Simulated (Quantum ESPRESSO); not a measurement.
# Monolayer H-MoTe2, strain +1 %: surface electronic structure, part 2 of 5

Aim: the bands that angle-resolved photoemission would see on monolayer H-MoTe2, strain +1 %, and the vacuum level. Spin–orbit coupling is left out of the bands unless a step names it.

Quantum ESPRESSO 7.5; DFT, PBEsol, plane waves, ultrasoft GBRV pseudopotentials, scalar-relativistic.

So far: The structure; Projected DOS and spectra.

**3. Relaxation**

System of this step: Te2Mo. The cell holds 3 atoms: 2 Te and 1 Mo. Cell: a = 3.553 Å, b = 3.553 Å, c = 18.605 Å, α = 90.0°, β = 90.0°, γ = 120.0°. It derives from Te2Mo. How the cell was made: sheets cut from a layered crystal; 1 sheet; biaxial strain (%): 1. Regions: L1, 1 atom (1 Te); L2, 1 atom (1 Mo); L3, 1 atom (1 Te). Vacuum lies along c.

The cut or typed positions aren't at rest, and spectra shift with geometry, so the relaxation comes first. A dispersion term is on.

File relax.in:

```
&control
  calculation = 'relax'
  prefix = 'pes'
  outdir = './tmp'
  pseudo_dir = './pp'
  tprnfor = .true.
  nstep = 45
  forc_conv_thr = 0.00117
/
&system
  ibrav = 0
  nat = 3
  ntyp = 2
  ecutwfc = 40.0
  ecutrho = 200.0
  occupations = 'smearing'
  nbnd = 21
  smearing = 'fd'
  degauss = 0.00147
  vdw_corr = 'dft-d3'
  dftd3_version = 4
/
&electrons
  conv_thr = 1.8e-08
  mixing_beta = 0.3
  electron_maxstep = 120
  mixing_mode = 'local-TF'
/
&ions
/
ATOMIC_SPECIES
Te 127.6000 te_pbesol_v1.uspp.F.UPF
Mo 95.9500 mo_pbesol_v1.uspp.F.UPF
CELL_PARAMETERS angstrom
 3.553382000 0.000000000 0.000000000
 -1.776691000 3.077319082 0.000000000
 0.000000000 0.000000000 18.605188800
ATOMIC_POSITIONS crystal
Te 0.666666667 0.333333333 0.596886649
Mo 0.333333333 0.666666667 0.500000000
Te 0.666666667 0.333333333 0.403113351
K_POINTS automatic
6 6 1 0 0 0
```

On the command line:

```sh
OMP_NUM_THREADS=1 mpirun -n 4 pw.x -nk 4 -in relax.in > relax.out
```

Log:

```text
[banner, memory and clock lines left out]
Program PWSCF v.7.5 starts

          URL

     Message from routine setup:
     using ibrav=0 with symmetry is DISCOURAGED, use correct ibrav instead

     G-vector sticks info

     bravais-lattice index     =            0
     lattice parameter (alat)  =       6.7149  a.u.
     unit-cell volume          =    1372.9196 (a.u.)^3
     number of atoms/cell      =            3
     number of atomic types    =            2
     number of electrons       =        26.00
     number of Kohn-Sham states=           21
     kinetic-energy cutoff     =      40.0000  Ry
     charge density cutoff     =     200.0000  Ry
     scf convergence threshold =      1.8E-08
     mixing beta               =       0.3000
     number of iterations used =            8  local-TF  mixing
     energy convergence thresh.=      1.0E-04
     force convergence thresh. =      1.2E-03
     Exchange-correlation= SLA  PW   PSX  PSC
                           (   1   4  10   8   0   0   0)
     nstep                     =           45

     celldm(1)=   6.714919  celldm(2)=   0.000000  celldm(3)=   0.000000
     celldm(4)=   0.000000  celldm(5)=   0.000000  celldm(6)=   0.000000

     crystal axes: (cart. coord. in units of alat)
               a(1) = (   1.000000   0.000000   0.000000 )
               a(2) = (  -0.500000   0.866025   0.000000 )
               a(3) = (   0.000000   0.000000   5.235910 )

     reciprocal axes: (cart. coord. in units 2 pi/alat)
               b(1) = (  1.000000  0.577350 -0.000000 )
               b(2) = (  0.000000  1.154701  0.000000 )
               b(3) = (  0.000000 -0.000000  0.190989 )

     PseudoPot. # 1 for Te read from file:
     ./pp/te_pbesol_v1.uspp.F.UPF
     Pseudo is Ultrasoft + core correction, Zval =  6.0
     Generated by new atomic code, or converted to UPF format
     Using radial grid of  891 points,  5 beta functions with:
                l(1) =   0
                l(2) =   0
                l(3) =   1
                l(4) =   1
                l(5) =   2
     Q(r) pseudized with  6 coefficients,  rinner =    1.800   1.800   1.800
                                                       1.800   1.800

     PseudoPot. # 2 for Mo read from file:
     ./pp/mo_pbesol_v1.uspp.F.UPF
     Pseudo is Ultrasoft + core correction, Zval = 14.0
     Generated by new atomic code, or converted to UPF format
     Using radial grid of  889 points,  6 beta functions with:
                l(1) =   0
                l(2) =   0
                l(3) =   1
                l(4) =   1
                l(5) =   2
                l(6) =   2
     Q(r) pseudized with  6 coefficients,  rinner =    1.000   1.000   1.000
                                                       1.000   1.000

     atomic species   valence    mass     pseudopotential
     Te                6.00   127.60000     Te( 1.00)
     Mo               14.00    95.95000     Mo( 1.00)

     12 Sym. Ops. (no inversion) found

   Cartesian axes

     site n.     atom                  positions (alat units)
         1        Te     tau(   1) = (   0.5000000   0.2886751   3.1252449  )
         2        Mo     tau(   2) = (  -0.0000000   0.5773503   2.6179551  )
         3        Te     tau(   3) = (   0.5000000   0.2886751   2.1106653  )

     DFT-D3 Dispersion Correction (3-body terms):
       Reference C6 values for interpolation:

         atom   Coordination number   C6
         Mo         0.000          1691.79
         Mo         1.942          1004.01
         Mo        11.056           674.22
         Te         0.000           851.07
         Te         0.981           850.20
         Te         1.964           837.16

       Values used:

         atom   Coordination number  R0_AB[au]  C6      C8
         Te         4.520            3.676    837.16  84978.05
         Mo         7.379            3.547    674.22  77634.20
         Te         4.520            3.676    837.16  84978.05

         Molecular C6 ( Ry / a.u.^6 ) =      7025.83

     number of k points=     7  Fermi-Dirac smearing, width (Ry)=  0.0015
                       cart. coord. in units 2pi/alat
        k(    1) = (   0.0000000   0.0000000   0.0000000), wk =   0.0555556
        k(    2) = (   0.0000000   0.1924501   0.0000000), wk =   0.3333333
        k(    3) = (   0.0000000   0.3849002   0.0000000), wk =   0.3333333
        k(    4) = (   0.0000000  -0.5773503   0.0000000), wk =   0.1666667
        k(    5) = (   0.1666667   0.2886751   0.0000000), wk =   0.3333333
        k(    6) = (   0.1666667   0.4811252   0.0000000), wk =   0.6666667
        k(    7) = (   0.3333333   0.5773503   0.0000000), wk =   0.1111111

     Dense  grid:    65487 G-vectors     FFT dimensions: (  32,  32, 160)

     Smooth grid:    47163 G-vectors     FFT dimensions: (  27,  27, 144)

     Initial potential from superposition of free atoms

     starting charge      25.9986, renormalised to      26.0000

     negative rho (up, down):  2.329E-03 0.000E+00
     Starting wfcs are   21 randomized atomic wfcs

     per-process dynamical memory:    52.7 Mb

     Self-consistent Calculation

     iteration #  1     ecut=    40.00 Ry     beta= 0.30
     Davidson diagonalization with overlap
     ethr =  1.00E-02,  avg # of iterations =  7.1

     negative rho (up, down):  1.154E-03 0.000E+00

     total energy              =    -192.34964826 Ry
     estimated scf accuracy    <       0.55969418 Ry

     iteration #  2     ecut=    40.00 Ry     beta= 0.30
     Davidson diagonalization with overlap
     ethr =  2.15E-03,  avg # of iterations =  1.0

     negative rho (up, down):  3.227E-04 0.000E+00

     total energy              =    -192.32829103 Ry
     estimated scf accuracy    <       0.20821305 Ry

     iteration #  3     ecut=    40.00 Ry     beta= 0.30
     Davidson diagonalization with overlap
     ethr =  8.01E-04,  avg # of iterations =  2.7

     negative rho (up, down):  7.073E-05 0.000E+00

     total energy              =    -192.32964691 Ry
     estimated scf accuracy    <       0.03659314 Ry

     iteration #  4     ecut=    40.00 Ry     beta= 0.30
     Davidson diagonalization with overlap
     ethr =  1.41E-04,  avg # of iterations =  4.1

     negative rho (up, down):  2.238E-05 0.000E+00

     total energy              =    -192.32940999 Ry
     estimated scf accuracy    <       0.00856886 Ry

     iteration #  5     ecut=    40.00 Ry     beta= 0.30
     Davidson diagonalization with overlap
     ethr =  3.30E-05,  avg # of iterations =  5.4

     negative rho (up, down):  2.481E-05 0.000E+00

     total energy              =    -192.32983852 Ry
[...]
k = 0.0000-0.5774 0.0000 (  5918 PWs)   bands (ev):

[...]
k = 0.1667 0.2887 0.0000 (  5867 PWs)   bands (ev):

[...]
k = 0.1667 0.4811 0.0000 (  5863 PWs)   bands (ev):

[...]
k = 0.3333 0.5774 0.0000 (  5847 PWs)   bands (ev):

[...]
4.5451   5.4940   5.5979   7.8333   8.8560

     the Fermi energy is     0.9207 ev

!    total energy              =    -192.33052088 Ry
[...]
smearing contrib. (-TS)   =      -0.00000000 Ry
     internal energy E=F+TS    =    -192.33052088 Ry

     The total energy is F=E-TS. E is the sum of the following terms:
     one-electron contribution =    -765.57268839 Ry
     hartree contribution      =     384.29500263 Ry
     xc contribution           =     -47.98359588 Ry
     ewald contribution        =     237.00415398 Ry
     DFT-D3 Dispersion         =      -0.07339324 Ry

     convergence has been achieved in  10 iterations

[...]
Forces acting on atoms (cartesian axes, Ry/au):

     atom    1 type  1   force =    -0.00000000    0.00000000   -0.00437908
     atom    2 type  2   force =     0.00000000    0.00000000    0.00000000
     atom    3 type  1   force =     0.00000000   -0.00000000    0.00437908

     Total force =     0.006193     Total SCF correction =     0.000008
     Energy error            =      1.5E-04 Ry
     Gradient error          =      4.4E-03 Ry/Bohr

     number of scf cycles    =   3
     number of bfgs steps    =   2

     energy             old  =    -192.3303739350 Ry
     energy             new  =    -192.3305208832 Ry

     CASE: energy            _new < energy            _old

     new trust radius        =       0.0152445678 bohr
     new conv_thr            =       0.0000000003 Ry

ATOMIC_POSITIONS (crystal)
Te               0.6666666670        0.3333333330        0.5958003363
Mo               0.3333333330        0.6666666670        0.5000000000
Te               0.6666666670        0.3333333330        0.4041996637

     XML data file
     NEW-OLD atomic charge density approx. for the potential

[...]
per-process dynamical memory:    78.3 Mb

     Self-consistent Calculation

[...]
total energy              =    -192.33058646 Ry
[...]
iteration #  5     ecut=    40.00 Ry     beta= 0.30
     Davidson diagonalization with overlap
     ethr =  1.17E-09,  avg # of iterations =  2.0

[...]
total energy              =    -192.33058649 Ry
     estimated scf accuracy    <       0.00000006 Ry

     iteration #  6     ecut=    40.00 Ry     beta= 0.30
     Davidson diagonalization with overlap
     ethr =  2.42E-10,  avg # of iterations =  2.0

     negative rho (up, down):  2.385E-03 0.000E+00

     total energy              =    -192.33058648 Ry
     estimated scf accuracy    <       0.00000008 Ry

     iteration #  7     ecut=    40.00 Ry     beta= 0.30
     Davidson diagonalization with overlap
     ethr =  2.42E-10,  avg # of iterations =  1.6

     negative rho (up, down):  2.367E-03 0.000E+00

     total energy              =    -192.33058648 Ry
     estimated scf accuracy    <       0.00000003 Ry

     iteration #  8     ecut=    40.00 Ry     beta= 0.30
     Davidson diagonalization with overlap
     ethr =  1.03E-10,  avg # of iterations =  2.0

     negative rho (up, down):  2.362E-03 0.000E+00

     total energy              =    -192.33058649 Ry
     estimated scf accuracy    <          6.5E-09 Ry

     iteration #  9     ecut=    40.00 Ry     beta= 0.30
     Davidson diagonalization with overlap
     ethr =  2.49E-11,  avg # of iterations =  1.0

     negative rho (up, down):  2.343E-03 0.000E+00

     total energy              =    -192.33058649 Ry
     estimated scf accuracy    <          3.2E-09 Ry

     iteration # 10     ecut=    40.00 Ry     beta= 0.30
     Davidson diagonalization with overlap
     ethr =  1.22E-11,  avg # of iterations =  2.0

     negative rho (up, down):  2.342E-03 0.000E+00

     total energy              =    -192.33058649 Ry
     estimated scf accuracy    <          4.1E-10 Ry

     iteration # 11     ecut=    40.00 Ry     beta= 0.30
     Davidson diagonalization with overlap
     ethr =  1.57E-12,  avg # of iterations =  1.6

     negative rho (up, down):  2.341E-03 0.000E+00

     total energy              =    -192.33058649 Ry
     estimated scf accuracy    <          3.4E-10 Ry

     iteration # 12     ecut=    40.00 Ry     beta= 0.30
     Davidson diagonalization with overlap
     ethr =  1.32E-12,  avg # of iterations =  2.0

     negative rho (up, down):  2.341E-03 0.000E+00

     End of self-consistent calculation

          k = 0.0000 0.0000 0.0000 (  5867 PWs)   bands (ev):

[...]
3.8181   4.4614   4.9558   5.4588   6.5809

          k = 0.0000 0.1925 0.0000 (  5860 PWs)   bands (ev):

[...]
3.8201   4.9276   5.4050   5.9433   7.5932

          k = 0.0000 0.3849 0.0000 (  5870 PWs)   bands (ev):

[...]
4.1195   5.8931   6.2274   6.4584   6.9215

          k = 0.0000-0.5774 0.0000 (  5918 PWs)   bands (ev):

   -60.1596 -34.3515 -34.3155 -34.2603 -10.2569  -9.9164  -4.9624  -4.0647
    -2.9098  -1.8838  -1.1074  -0.2783   0.0900   1.8703   2.1892   3.7484
     4.1818   4.3416   6.3254   7.0052   7.2258

          k = 0.1667 0.2887 0.0000 (  5867 PWs)   bands (ev):

   -60.1629 -34.3251 -34.3016 -34.2554 -11.1649 -10.4921  -3.7038  -2.9121
    -2.5578  -2.0456  -1.0804  -0.3272  -0.1288   1.8168   2.2874   2.4299
     3.9734   5.7475   6.2531   6.7259   7.5667

          k = 0.1667 0.4811 0.0000 (  5863 PWs)   bands (ev):

   -60.1596 -34.3366 -34.3155 -34.2753 -10.2979  -9.9238  -4.4292  -3.8167
    -2.8149  -2.2608  -1.6770  -0.9602   0.1482   1.9187   2.2225   2.8401
     4.0989   5.3020   7.2530   7.2841   7.7623

          k = 0.3333 0.5774 0.0000 (  5847 PWs)   bands (ev):

   -60.1586 -34.3234 -34.3123 -34.3070  -9.9624  -9.6937  -4.0868  -3.9348
    -3.3839  -2.5020  -2.4739  -1.2176   0.4637   1.5082   2.3628   3.0022
     4.5619   5.4903   5.6172   7.8466   8.8653

     the Fermi energy is     0.9285 ev

!    total energy              =    -192.33058649 Ry
     estimated scf accuracy    <          2.4E-11 Ry
     smearing contrib. (-TS)   =      -0.00000000 Ry
     internal energy E=F+TS    =    -192.33058649 Ry

     The total energy is F=E-TS. E is the sum of the following terms:
     one-electron contribution =    -767.19364395 Ry
     hartree contribution      =     385.09998739 Ry
     xc contribution           =     -47.99509085 Ry
     ewald contribution        =     237.83165908 Ry
     DFT-D3 Dispersion         =      -0.07349815 Ry

     convergence has been achieved in  12 iterations

     negative rho (up, down):  2.341E-03 0.000E+00

     Forces acting on atoms (cartesian axes, Ry/au):

     atom    1 type  1   force =    -0.00000000    0.00000000    0.00009218
     atom    2 type  2   force =     0.00000000    0.00000000    0.00000000
     atom    3 type  1   force =     0.00000000   -0.00000000   -0.00009218

     Total force =     0.000130     Total SCF correction =     0.000003
     Energy error            =      6.6E-05 Ry
     Gradient error          =      9.2E-05 Ry/Bohr

     bfgs converged in   4 scf cycles and   3 bfgs steps
     (criteria: energy <  1.0E-04 Ry, force <  1.2E-03 Ry/Bohr)

     End of BFGS Geometry Optimization

     Final energy             =    -192.3305864948 Ry

     File ./tmp/pes.bfgs deleted, as requested
Begin final coordinates

ATOMIC_POSITIONS (crystal)
Te               0.6666666670        0.3333333330        0.5958003363
Mo               0.3333333330        0.6666666670        0.5000000000
Te               0.6666666670        0.3333333330        0.4041996637
End final coordinates

     XML data file, charge density, pseudopotentials, collected wavefunctions

                                        0.00s GPU  (     306 calls)
```

Wall time 47 s (4 MPI ranks of Intel Xeon Platinum 8259CL at 2.50GHz (Skylake/Cascade Lake), shared host).

Step by step:

```
step  energy less that of the first step (eV)  largest force (eV/Å)
   1                                   0.0000                0.2810
   2                                  -0.0028                0.2014
   3                                  -0.0048                0.1126
   4                                  -0.0057                0.0024
```

The atoms that moved most (Å):

```
atom     dx     dy      dz  length
 Te3  0.000  0.000   0.020   0.020
 Te1  0.000  0.000  -0.020   0.020
```

The relaxed structure:

```xyz
3
Lattice="3.5534 0.0000 0.0000 -1.7767 3.0773 0.0000 0.0000 0.0000 18.6052" Properties=species:S:1:pos:R:3
Te    1.7767    1.0258   11.0850
Mo    0.0000    2.0515    9.3026
Te    1.7767    1.0258    7.5202
```

A gap read on the k-mesh alone can miss the band edges.

This step gave:

```yaml
free_energy: -2616.7909 eV
fermi_energy: 0.9285 eV
gap_on_the_k_mesh: 1.045 eV
```

The relaxation ends 1.9 meV an atom lower, with a largest force of 0.0024 eV/Å.

[end of part 2 of 5]

[Logs are printed without paths, hosts, clocks, repeated set-up lines and the standing remarks that a program may print on its own settings, such as how far it seeks lower states.]

[Hosts, paths, dates, database ids (printed as entryN), source tags and the programs' standing remarks are cut or masked in the printed files.]

[Maps of the electrostatic potential energy from the unnamed code leave out the sawtooth potential of an applied field or a dipole correction, so their vacuum need not be flat; work functions include it.]
